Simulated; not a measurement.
Computed results, one entry a study.

```cif
data_nbp
_symmetry_space_group_name_H-M 'I4_1md'
_symmetry_Int_Tables_number 109
_cell_length_a 3.3204
_cell_length_b 3.3204
_cell_length_c 11.2892
_cell_angle_alpha 90.000
_cell_angle_beta 90.000
_cell_angle_gamma 90.000
_cell_volume 124.47
loop_
_atom_site_label
_atom_site_type_symbol
_atom_site_symmetry_multiplicity
_atom_site_Wyckoff_symbol
_atom_site_fract_x
_atom_site_fract_y
_atom_site_fract_z
_atom_site_occupancy
Nb1 Nb 4 a 0.50000 0.50000 0.75019 1
P1 P 4 a 0.00000 0.00000 0.83244 1
_calc_subject 'The energy per atom of NbP (I4_1md)'
_calc_method 'plane-wave PAW DFT, PBEsol; relaxation of a reference phase for chemical potentials; PAW set soft_1'
_calc_program 'unnamed code'
_calc_settings 'cutoff 420 eV, 16×16×16 k-mesh, smearing width 0.05 eV, PAW set soft 1'
_calc_cost '1 run, 2 min in all on 4 threads of Arm Neoverse N1, shared host (the runs of this entry)'
_calc_formation_energy_from_nb_bcc_and_p_black_phosphorus '-1.107 eV/atom'
_calc_volume_per_atom_start_and_end '16.10 and 15.56 Å³'
_calc_cell_vectors_at_the_end_lengths '6.113, 6.113, 6.113 Å'
```

[Logs are printed without paths, hosts, clocks, repeated set-up lines and the standing remarks that a program may print on its own settings, such as how far it seeks lower states.]

[Hosts, paths, dates, database ids (printed as entryN), source tags and the programs' standing remarks are cut or masked in the printed files.]
